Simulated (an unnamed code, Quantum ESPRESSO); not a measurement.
## MgO (Periclase): heat capacity C_V against temperature, fitted and tested on a withheld row

The database entry behind the starting cell differs from later determinations by our own check (about 0.1 % long), so it need not match the best structure at ambient conditions.

System: MgO (Periclase), 1 Mg and 1 O in the cell, space group Fm-3m. Cell as run: a = 2.943, b = 2.943, c = 2.943 Å, angles 60.0, 60.0, 60.0°, 2 atoms.

Method: DFT LDA, scalar-relativistic, plane waves, GBRV ultrasoft pseudopotentials (Quantum ESPRESSO 7.5). Settings shared by all rows: cutoff 45 Ry, 8×8×8 k-mesh, fixed occupations, 4×4×4 q-mesh, acoustic sum rule “crystal”, DOS mesh 19×19×19. QE GBRV and the unnamed code, PseudoDojo differ by 0.9 cm⁻¹ in the root mean square and by 1.4 cm⁻¹ at most, 0.2 % of the highest mode compared (acoustic modes at Γ left out; ph.x's values are those before the sum rule); the two use different potentials, and the cell was not relaxed for the second set. These are harmonic frequencies at zero temperature: anharmonic shifts and linewidths and thermal expansion are left out.

Harmonic thermodynamic functions per atom, summed over the density of states scaled to three modes an atom; melting is ignored.

The table, with one value held back:

| temperature (K) | heat capacity C_V (J/mol-atom/K) |
| --- | --- |
| 0 | 0.00 |
| 50 | 0.40 |
| 100 | 3.82 |
| 200 | 13.14 |
| 300 | 18.28 |
| 400 | 20.81 |
| 500 | 22.17 |
| 600 | ? |
| 700 | 23.46 |
| 800 | 23.80 |
| 900 | 24.03 |
| 1000 | 24.20 |

Choose a law, fit it, and give the withheld heat capacity C_V (temperature = 600 K).

**Law.** At high temperature the harmonic heat capacity approaches 3R as C_V = 3R (1 − Θ²/20T²), a straight line in 1/T², with Θ the second-moment Debye temperature. Only rows above 0.85 × 3R are used. In symbols, C_V = c0 + c1 (10⁴/T²), with heat capacity C_V in J/mol-atom/K.

**Fit.** Least squares on 5 rows: the means are 0.0196758 for 10⁴/T² and 23.532 for the value; the sums about the means are Sxx = 5.7737e-4 and Sxy = -0.0389336. So c1 = Sxy/Sxx = -67.4332 and c0 = 23.532 − c1 × 0.0196758 = 24.8588.

| temperature (K) | 10⁴/T² | computed | fit | computed − fit |
| --- | --- | --- | --- | --- |
| 500 | 0.04 | 22.17 | 22.161 | 0.009 |
| 700 | 0.020408 | 23.46 | 23.483 | -0.023 |
| 800 | 0.015625 | 23.80 | 23.805 | -0.005 |
| 900 | 0.012346 | 24.03 | 24.026 | 0.004 |
| 1000 | 0.01 | 24.20 | 24.184 | 0.016 |

The intercept, 24.86, stands against 3R = 24.94 J/(mol K). From the slope, Θ = √(−20 × 10⁴ c1 / c0) = 737 K. The 1/T⁴ term that the line leaves out flattens the slope, so this Θ is somewhat low.

**Prediction.** At temperature = 600 K, 10⁴/T² = 0.027778, so the law predicts 22.986 J/mol-atom/K. The computed value is 22.96 J/mol-atom/K, 0.026 below the prediction (0.1 % of it). The row lies between fitted rows, so this is an interpolation. The miss is 1.9 times the rms residual of the fit, 0.013.

Measured cost of this study's runs, whether or not they are used above (LDA, MgO, 2 atoms, k-mesh 8×8×8, cutoff 45 Ry), on shared hosts:

| program | run | q-mesh | hardware | wall time |
| --- | --- | --- | --- | --- |
| Quantum ESPRESSO's pw.x | SCF | – | 2 MPI ranks of Arm Neoverse N1 | 4.5 s |
| Quantum ESPRESSO's ph.x | phonons by linear response | 4×4×4 | 2 MPI ranks of Arm Neoverse N1 | 23 min |
| Quantum ESPRESSO's matdyn.x | phonon density of states | 4×4×4 | 1 thread of Arm Neoverse N1 | 19 s |

Each time is that of one step. Some steps read the files of earlier runs, which need not all be listed here.

[Hosts, paths, dates, database ids (printed as entryN), source tags and the programs' standing remarks are cut or masked in the printed files.]
